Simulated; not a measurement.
**Magnetic state of CeSi3Rh from several starts**

A self-consistent run ends on one state, which hangs on the start. Several orders of CeSi3Rh are therefore started and their energies compared.

Method: PBE with U = 6 eV on Ce f; plane-wave spin-polarised DFT, collinear, default PAW files, self-consistent single point.

The experiments to compare with:

For CeRhSi3, tetragonal BaNiSn3 type (bulk crystal), “Neutron scattering and muon spin relaxation measurements of the non-centrosymmetric antiferromagnet CeCoGe3” (2013, arxiv:1309.7840) quotes earlier work: moment (ordered moment per Ce in the ab plane, spin-density wave) 0.12 μB [literature value; incommensurate spin-density wave, moment strongly reduced by …].

Report form: the programs' logs are mostly left out.

In doubt: a part-filled 4f shell, where there is one, can sit in one of many states (steps 2, 3, 4, 6, 7), so energies may not be the lowest and differences between runs may mislead; couplings from runs with rigid moments are approximate, which bears on exchange couplings and what follows from them; derivatives with an open 4f shell can jump between states (in some of the runs), which bears on exchange couplings and what follows from them.

## (1) Set-up

The structure is tetragonal, space group I4mm (No. 107). The conventional cell has a = 4.221 Å, b = 4.221 Å, c = 9.828 Å, α = 90.00°, β = 90.00°, γ = 90.00°. Nearest to Ce lie 12 Si at 3.10 to 3.36 Å and 5 Rh at 3.36 to 3.37 Å. Nearest to Si lie 1 Rh at 2.37 Å and 4 Si at 2.58 Å and 4 Ce at 3.10 Å. Nearest to Si lie 2 Rh at 2.37 Å and 6 Si at 2.58 to 2.98 Å and 4 Ce at 3.12 to 3.36 Å. Rh has 5 Si at 2.37 Å and 5 Ce at 3.36 to 3.37 Å nearest. Farther neighbours are not listed.

## (2) Start 1: ferro +

The density is converged from the given moments; the state reached depends on that start.

All moments start parallel, the simplest order.

input.yaml reads:

```yaml
crystal:
  lattice:
    - [-2.11067342, 2.11067342, 4.91405545]
    - [2.11067342, -2.11067342, 4.91405545]
    - [2.11067342, 2.11067342, -4.91405545]
  atoms:
    - { symbol: Ce, position: [0.00093253, 0.00093253, 0.0], spin: 1.0 }
    - { symbol: Si, position: [0.41697393, 0.41697393, 0.0] }
    - { symbol: Si, position: [0.26661013, 0.76661013, 0.5] }
    - { symbol: Si, position: [0.76661013, 0.26661013, 0.5] }
    - { symbol: Rh, position: [0.65787328, 0.65787328, 0.0] }
magnetization:
  spin_polarized: true
kpoints:
  mp_grid: { grid: [12, 12, 12] }
hamiltonian:
  xc: pbe
  hubbard: { sites: [{ species: Ce, l: f, u_eff: 6.0 }] }
scf:
  occupations: { method: fermi_dirac, width: 0.1 }
checkpoint:
  write: ground.run
  compress: false
  write_wavefunctions: false
  write_every: 100000
```

Command:

```
$ dft run input.yaml --threads 4 --pin off --max-ram 8192MiB --backend cpu --events-out ev --progress --plain --runs-dir out
```

It took 1.7 min on 4 threads of Arm Neoverse V1, shared host; peak memory 1.3 GiB; 6.3 min of CPU time.

Site moment by atom:

| atom | site moment (μB) |
| --- | --- |
| Ce1 | 0.980 |
| Si2 | -0.003 |
| Si3 | -0.004 |
| Si4 | -0.004 |
| Rh5 | -0.011 |

The run ends ferromagnetic, with moments up to 0.980 μB.

## (3) Order 2, typed as antiferro q=(0,0,1/2) +−

Wavevectors q are in fractions of the reciprocal vectors of the first cell as typed.

Opposed moments come next; the k mesh has the same density, so that energies compare.

To compare like with like, the orbital state of the lowest run so far is carried over.

The cell is doubled to 10 atoms to hold this order.

input.yaml reads:

```yaml
crystal:
  lattice:
    - [-2.11067342, 2.11067342, 4.91405545]
    - [2.11067342, -2.11067342, 4.91405545]
    - [4.22134684, 4.22134684, -9.8281109]
  atoms:
    - { symbol: Ce, position: [0.00093253, 0.00093253, 0.0], spin: 1.0 }
    - { symbol: Ce, position: [0.00093253, 0.00093253, 0.5], spin: -1.0 }
    - { symbol: Si, position: [0.41697393, 0.41697393, 0.0] }
    - { symbol: Si, position: [0.41697393, 0.41697393, 0.5] }
    - { symbol: Si, position: [0.26661013, 0.76661013, 0.25] }
    - { symbol: Si, position: [0.26661013, 0.76661013, 0.75] }
    - { symbol: Si, position: [0.76661013, 0.26661013, 0.25] }
    - { symbol: Si, position: [0.76661013, 0.26661013, 0.75] }
    - { symbol: Rh, position: [0.65787328, 0.65787328, 0.0] }
    - { symbol: Rh, position: [0.65787328, 0.65787328, 0.5] }
magnetization:
  spin_polarized: true
kpoints:
  mp_grid: { grid: [12, 12, 6] }
hamiltonian:
  xc: pbe
  hubbard:
    occupation_matrices:
      a0_more:
        matrix:
          - [0.01, 0.0, 0.0, 0.0, 0.0, 0.0, 0.0]
          - [0.0, 0.0049, 0.0, 0.0, 0.0, 0.0015, 0.0]
          - [0.0, 0.0, 0.0049, 0.0, 0.0, 0.0, -0.0015]
          - [0.0, 0.0, 0.0, 0.0091, 0.0, 0.0, 0.0]
          - [0.0, 0.0, 0.0, 0.0, 0.9867, 0.0, 0.0]
          - [0.0, 0.0015, 0.0, 0.0, 0.0, 0.0077, 0.0]
          - [0.0, 0.0, -0.0015, 0.0, 0.0, 0.0, 0.0077]
      a0_less:
        matrix:
          - [0.0087, 0.0, 0.0, 0.0, 0.0, 0.0, 0.0]
          - [0.0, 0.0047, 0.0, 0.0, 0.0, 0.0014, 0.0]
          - [0.0, 0.0, 0.0047, 0.0, 0.0, 0.0, -0.0014]
          - [0.0, 0.0, 0.0, 0.0086, 0.0, 0.0, 0.0]
          - [0.0, 0.0, 0.0, 0.0, 0.0061, 0.0, 0.0]
          - [0.0, 0.0014, 0.0, 0.0, 0.0, 0.0071, 0.0]
          - [0.0, 0.0, -0.0014, 0.0, 0.0, 0.0, 0.0071]
    sites:
      - { site: 0, l: f, u_eff: 6.0, starting_ns: [{ spin: up, occupation_matrix: a0_more }, { spin: down, occupation_matrix: a0_less }] }
      - { site: 1, l: f, u_eff: 6.0, starting_ns: [{ spin: up, occupation_matrix: a0_less }, { spin: down, occupation_matrix: a0_more }] }
scf:
  occupations: { method: fermi_dirac, width: 0.1 }
  lower_state_search: "off"
checkpoint:
  write: ground.run
  compress: false
  write_wavefunctions: false
  write_every: 100000
```

Wall time 2.3 min (4 threads); peak memory 2.5 GiB.

Site moment by atom:

| atom | site moment (μB) |
| --- | --- |
| Ce1 | 0.981 |
| Ce2 | -0.981 |
| Si3 | 0.000 |
| Si4 | 0.000 |
| Si5 | 0.000 |
| Si6 | 0.000 |
| Si7 | 0.000 |
| Si8 | 0.000 |
| Rh9 | -0.001 |
| Rh10 | 0.001 |

The run ends antiferromagnetic, with moments up to 0.981 μB.

## (4) Order 3, typed as antiferro q=(1/2,1/2,1/2) +−

A self-consistent run from these starting moments shows which magnetic state they lead to.

To compare like with like, the orbital state of the lowest run so far is carried over.

This order needs a doubled cell of 10 atoms.

This run holds the same structure in another cell (a 5.750 → 11.499 Å, b 5.750 → 9.828 Å, c 11.499 → 4.221 Å, α 136.9 → 90.0°, β 136.9 → 68.5°, γ 62.6 → 31.3°).

input.yaml reads:

```yaml
crystal:
  lattice:
    - [-4.22134684, 4.22134684, 9.8281109]
    - [0.0, 0.0, 9.8281109]
    - [0.0, 4.22134684, 0.0]
  atoms:
    - { symbol: Ce, position: [0.0, 0.00093253, 0.0], spin: 1.0 }
    - { symbol: Ce, position: [0.5, 0.00093253, 0.0], spin: -1.0 }
    - { symbol: Si, position: [0.0, 0.41697393, 0.0] }
    - { symbol: Si, position: [0.5, 0.41697393, 0.0] }
    - { symbol: Si, position: [0.5, 0.76661013, 0.5] }
    - { symbol: Si, position: [0.0, 0.76661013, 0.5] }
    - { symbol: Si, position: [0.0, 0.26661013, 0.5] }
    - { symbol: Si, position: [0.5, 0.26661013, 0.5] }
    - { symbol: Rh, position: [0.0, 0.65787328, 0.0] }
    - { symbol: Rh, position: [0.5, 0.65787328, 0.0] }
magnetization:
  spin_polarized: true
kpoints:
  mp_grid: { grid: [6, 12, 12] }
hamiltonian:
  xc: pbe
  hubbard:
    occupation_matrices:
      a0_more:
        matrix:
          - [0.01, 0.0, 0.0, 0.0, -0.0005, 0.0, 0.0]
          - [0.0, 0.0049, 0.0, 0.0, 0.0, 0.0015, 0.0]
          - [0.0, 0.0, 0.0049, 0.0, 0.0, 0.0, -0.0015]
          - [0.0, 0.0, 0.0, 0.0092, 0.0, 0.0, 0.0]
          - [-0.0005, 0.0, 0.0, 0.0, 0.9867, 0.0, 0.0]
          - [0.0, 0.0015, 0.0, 0.0, 0.0, 0.0077, 0.0]
          - [0.0, 0.0, -0.0015, 0.0, 0.0, 0.0, 0.0077]
      a0_less:
        matrix:
          - [0.0087, 0.0, 0.0, 0.0, 0.0, 0.0, 0.0]
          - [0.0, 0.0047, 0.0, 0.0, 0.0, 0.0014, 0.0]
          - [0.0, 0.0, 0.0047, 0.0, 0.0, 0.0, -0.0014]
          - [0.0, 0.0, 0.0, 0.0085, 0.0, 0.0, 0.0]
          - [0.0, 0.0, 0.0, 0.0, 0.0061, 0.0, 0.0]
          - [0.0, 0.0014, 0.0, 0.0, 0.0, 0.0071, 0.0]
          - [0.0, 0.0, -0.0014, 0.0, 0.0, 0.0, 0.0071]
    sites:
      - { site: 0, l: f, u_eff: 6.0, starting_ns: [{ spin: up, occupation_matrix: a0_more }, { spin: down, occupation_matrix: a0_less }] }
      - { site: 1, l: f, u_eff: 6.0, starting_ns: [{ spin: up, occupation_matrix: a0_less }, { spin: down, occupation_matrix: a0_more }] }
scf:
  occupations: { method: fermi_dirac, width: 0.1 }
  lower_state_search: "off"
checkpoint:
  write: ground.run
  compress: false
  write_wavefunctions: false
  write_every: 100000
```

Elapsed: 2.6 min, on 4 threads; peak memory 2.5 GiB; 10 min of CPU time.

Site moment by atom:

| atom | site moment (μB) |
| --- | --- |
| Ce1 | 0.983 |
| Ce2 | -0.983 |
| Si3 | 0.004 |
| Si4 | -0.004 |
| Si5 | 0.000 |
| Si6 | 0.000 |
| Si7 | 0.000 |
| Si8 | 0.000 |
| Rh9 | 0.014 |
| Rh10 | -0.014 |

The run ends antiferromagnetic, with moments up to 0.983 μB, 0.193 meV an atom below the first run in free energy.

## (5) Run 4 (antiferro q=(0,1/2,0) +−)

To compare like with like, the orbital state of the lowest run so far is carried over.

This order needs a doubled cell of 10 atoms.

This run holds the same structure in another cell (a 11.499 → 5.750 Å, b 9.828 → 11.499 Å, c 4.221 → 5.750 Å, α 90.0 → 136.9°, β 68.5 → 136.9°, γ 31.3 → 62.6°).

input.yaml reads:

```yaml
crystal:
  lattice:
    - [-2.11067342, 2.11067342, 4.91405545]
    - [4.22134684, -4.22134684, 9.8281109]
    - [2.11067342, 2.11067342, -4.91405545]
  atoms:
    - { symbol: Ce, position: [0.00093253, 0.000466265, 0.0], spin: 1.0 }
    - { symbol: Ce, position: [0.00093253, 0.500466265, 0.0], spin: -1.0 }
    - { symbol: Si, position: [0.41697393, 0.208486965, 0.0] }
    - { symbol: Si, position: [0.41697393, 0.708486965, 0.0] }
    - { symbol: Si, position: [0.26661013, 0.383305065, 0.5] }
    - { symbol: Si, position: [0.26661013, 0.883305065, 0.5] }
    - { symbol: Si, position: [0.76661013, 0.133305065, 0.5] }
    - { symbol: Si, position: [0.76661013, 0.633305065, 0.5] }
    - { symbol: Rh, position: [0.65787328, 0.32893664, 0.0] }
    - { symbol: Rh, position: [0.65787328, 0.82893664, 0.0] }
magnetization:
  spin_polarized: true
kpoints:
  mp_grid: { grid: [12, 6, 12] }
hamiltonian:
  xc: pbe
  hubbard:
    occupation_matrices:
      a0_more:
        matrix:
          - [0.0099, 0.0, 0.0, 0.0, -0.0002, 0.0, 0.0]
          - [0.0, 0.005, 0.0, 0.0, 0.0, 0.0015, 0.0]
          - [0.0, 0.0, 0.005, 0.0, 0.0, 0.0, -0.0015]
          - [0.0, 0.0, 0.0, 0.0091, 0.0, 0.0, 0.0]
          - [-0.0002, 0.0, 0.0, 0.0, 0.9866, 0.0, 0.0]
          - [0.0, 0.0015, 0.0, 0.0, 0.0, 0.0077, 0.0]
          - [0.0, 0.0, -0.0015, 0.0, 0.0, 0.0, 0.0077]
      a0_less:
        matrix:
          - [0.0088, 0.0, 0.0, 0.0, 0.0, 0.0, 0.0]
          - [0.0, 0.0046, 0.0, 0.0, 0.0, 0.0014, 0.0]
          - [0.0, 0.0, 0.0046, 0.0, 0.0, 0.0, -0.0014]
          - [0.0, 0.0, 0.0, 0.0086, 0.0, 0.0, 0.0]
          - [0.0, 0.0, 0.0, 0.0, 0.0062, 0.0, 0.0]
          - [0.0, 0.0014, 0.0, 0.0, 0.0, 0.0071, 0.0]
          - [0.0, 0.0, -0.0014, 0.0, 0.0, 0.0, 0.0071]
    sites:
      - { site: 0, l: f, u_eff: 6.0, starting_ns: [{ spin: up, occupation_matrix: a0_more }, { spin: down, occupation_matrix: a0_less }] }
      - { site: 1, l: f, u_eff: 6.0, starting_ns: [{ spin: up, occupation_matrix: a0_less }, { spin: down, occupation_matrix: a0_more }] }
scf:
  occupations: { method: fermi_dirac, width: 0.1 }
  lower_state_search: "off"
checkpoint:
  write: ground.run
  compress: false
  write_wavefunctions: false
  write_every: 100000
```

Run time: 5.6 min. Hardware: 4 threads; peak memory 6.1 GiB.

The run was cut off at the time limit after its SCF loop had closed; no result of it is taken.

## (6) Run 5 (antiferro q=(0,0,1/2) +−)

The same order again, its shells started from the orbital state of the lowest run.

input.yaml, the sections that differ from step 5:

```yaml
crystal:
  lattice:
    - [-2.11067342, 2.11067342, 4.91405545]
    - [2.11067342, -2.11067342, 4.91405545]
    - [4.22134684, 4.22134684, -9.8281109]
  atoms:
    - { symbol: Ce, position: [0.00093253, 0.00093253, 0.0], spin: 1.0 }
    - { symbol: Ce, position: [0.00093253, 0.00093253, 0.5], spin: -1.0 }
    - { symbol: Si, position: [0.41697393, 0.41697393, 0.0] }
    - { symbol: Si, position: [0.41697393, 0.41697393, 0.5] }
    - { symbol: Si, position: [0.26661013, 0.76661013, 0.25] }
    - { symbol: Si, position: [0.26661013, 0.76661013, 0.75] }
    - { symbol: Si, position: [0.76661013, 0.26661013, 0.25] }
    - { symbol: Si, position: [0.76661013, 0.26661013, 0.75] }
    - { symbol: Rh, position: [0.65787328, 0.65787328, 0.0] }
    - { symbol: Rh, position: [0.65787328, 0.65787328, 0.5] }
kpoints:
  mp_grid: { grid: [12, 12, 6] }
# magnetization, hamiltonian, scf, checkpoint: as in step 5
```

The job ended after 2.3 min (4 threads; peak memory 2.5 GiB; 9.1 min of CPU time).

The run ends antiferromagnetic, with moments up to 0.981 μB.

It ends on the same state as the earlier run of this order.

## (7) Start 6: ferro +

An open shell under U can end in several orbital states, so this order is run again from the occupation matrices of the lowest run so far.

Changes to input.yaml since step 6:

```diff
@@ -4,14 +4,9 @@
     - [2.11067342, -2.11067342, 4.91405545]
-    - [4.22134684, 4.22134684, -9.8281109]
+    - [2.11067342, 2.11067342, -4.91405545]
   atoms:
     - { symbol: Ce, position: [0.00093253, 0.00093253, 0.0], spin: 1.0 }
-    - { symbol: Ce, position: [0.00093253, 0.00093253, 0.5], spin: -1.0 }
     - { symbol: Si, position: [0.41697393, 0.41697393, 0.0] }
-    - { symbol: Si, position: [0.41697393, 0.41697393, 0.5] }
-    - { symbol: Si, position: [0.26661013, 0.76661013, 0.25] }
-    - { symbol: Si, position: [0.26661013, 0.76661013, 0.75] }
-    - { symbol: Si, position: [0.76661013, 0.26661013, 0.25] }
-    - { symbol: Si, position: [0.76661013, 0.26661013, 0.75] }
+    - { symbol: Si, position: [0.26661013, 0.76661013, 0.5] }
+    - { symbol: Si, position: [0.76661013, 0.26661013, 0.5] }
     - { symbol: Rh, position: [0.65787328, 0.65787328, 0.0] }
-    - { symbol: Rh, position: [0.65787328, 0.65787328, 0.5] }
 magnetization:
@@ -19,3 +14,3 @@
 kpoints:
-  mp_grid: { grid: [12, 12, 6] }
+  mp_grid: { grid: [12, 12, 12] }
 hamiltonian:
@@ -44,3 +39,2 @@
       - { site: 0, l: f, u_eff: 6.0, starting_ns: [{ spin: up, occupation_matrix: a0_more }, { spin: down, occupation_matrix: a0_less }] }
-      - { site: 1, l: f, u_eff: 6.0, starting_ns: [{ spin: up, occupation_matrix: a0_less }, { spin: down, occupation_matrix: a0_more }] }
 scf:
```

It took 2.1 min on 4 threads; peak memory 1.6 GiB; 8.2 min of CPU time.

The run ends ferromagnetic, with moments up to 0.980 μB.

It ends on the same state as the earlier run of this order.

## (8) The states side by side

Lowest of the starts tried; no proof of the ground state. Ranking, by row:

| typed order | final state | order kept | energy over the lowest (meV an atom) | energy (meV a magnetic atom) | largest moment (μB) | net moment (μB a cell) | atoms |
| --- | --- | --- | --- | --- | --- | --- | --- |
| antiferro q=(1/2,1/2,1/2) +- | antiferromagnetic | yes | 0 | 0 | 0.983 | 0 | 10 |
| antiferro q=(0,0,1/2) +- | antiferromagnetic | yes | 0.157 | 0.787 | 0.981 | 0 | 10 |
| ferro + | ferromagnetic | yes | 0.193 | 0.966 | 0.98 | 0.995 | 5 |

## (9) Do the couplings give these energies?

Couplings from a run on the lowest state (rigid moments), the nearest shells, then any above a tenth of the largest J:

| pair | distance (Å) | mean J (meV) | range within the shell (meV) |
| --- | --- | --- | --- |
| Ce–Ce | 4.22 | 0.0139 | 0 |
| Ce–Ce | 5.75 | -0.0157 | 0 |
| Ce–Ce | 5.97 | 0.0582 | 0 |
| Ce–Ce | 8.29 | -0.00983 | 0 |
| Ce–Ce | 8.44 | 0.00341 | 0 |
| Ce–Ce | 9.44 | 0.00411 | 0 |
| Ce–Ce | 9.83 | 0.00821 | 0 |
| Ce–Ce | 10.21 | -0.0106 | 0 |

With E = −Σ J e·e over ordered pairs, summed pair by pair out to 11.83 Å, the orders cost (meV a magnetic atom):

| typed order | self-consistent | from the couplings |
| --- | --- | --- |
| antiferro q=(1/2,1/2,1/2) +- | 0.0 | 0.0 |
| antiferro q=(0,0,1/2) +- | 0.8 | 0.5 |
| ferro + | 1.0 | 0.7 |

## (10) Results

| Quantity | Value |
| --- | --- |
| lowest state found | antiferromagnetic (typed antiferro q=(1/2,1/2,1/2) +−) |
| largest site moment in that state | 0.983 μB |
| net moment a cell in that state | 0 μB |
| next state | antiferromagnetic, 0.787 meV a magnetic atom higher |

In words: Of the runs that finished, the antiferromagnetic state from the start «antiferro q=(1/2,1/2,1/2) +−» lies lowest, with moments up to 0.983 μB, 0.79 meV a magnetic atom below the next, another antiferromagnetic state. The two lowest states lie so close that the mesh, the functional or spin–orbit coupling could swap them. The moments on Ce change by no more than 1 % between the orders, so they keep their size. The couplings rank the orders as the self-consistent runs do; the largest miss is 0.243 meV, on an order at 0.787 meV. Not in the ranking, since the run did not finish: «antiferro q=(0,1/2,0) +−».

Caveats: Only free energies at a smearing of 0.1 eV are compared; with states at the Fermi level the differences shift at zero width. Only 3 distinct end states were reached, which is no proof of the ground state: further patterns and wavevectors are not in the ranking. Computed site moments are spin alone, inside a sphere; measured ones hold the orbital part as well. The cell is a computed entry of a database, at its computed volume; whether it is the phase that this substance takes at low temperature was not checked, so the results belong to this structure alone. The program's own search for lower states was off in the run that this rests on. Compounds of Ce, Sm and Yb can be of mixed valence; a U then imposes a local moment that the real crystal need not have. Open f shells have many stationary orbital fillings and no spin–orbit coupling acts here, so the state need not be the lowest and spin-only moments miss the orbital part.

Comparison with the measured values:

```
        quantity  measured  PBE with U = 6 eV on Ce f
moment (Ce) (μB)      0.12            0.98 (+719.5 %)
```

Measured values from arxiv:1309.7840 (2013).

How well it matches: The moment is off by +719.5 %.

[Logs and program files are shortened in this print: banners, set-up blocks, solver, clock and traceback lines can be left out without a mark of their own.]

[Logs are printed without paths, hosts, clocks, repeated set-up lines and the standing remarks that a program may print on its own settings, such as how far it seeks lower states.]

[Hosts, paths, dates, database ids (printed as entryN), source tags and the programs' standing remarks are cut or masked in the printed files.]

[Where a cell is said to come from a database of computed structures, the database is the Materials Project.]
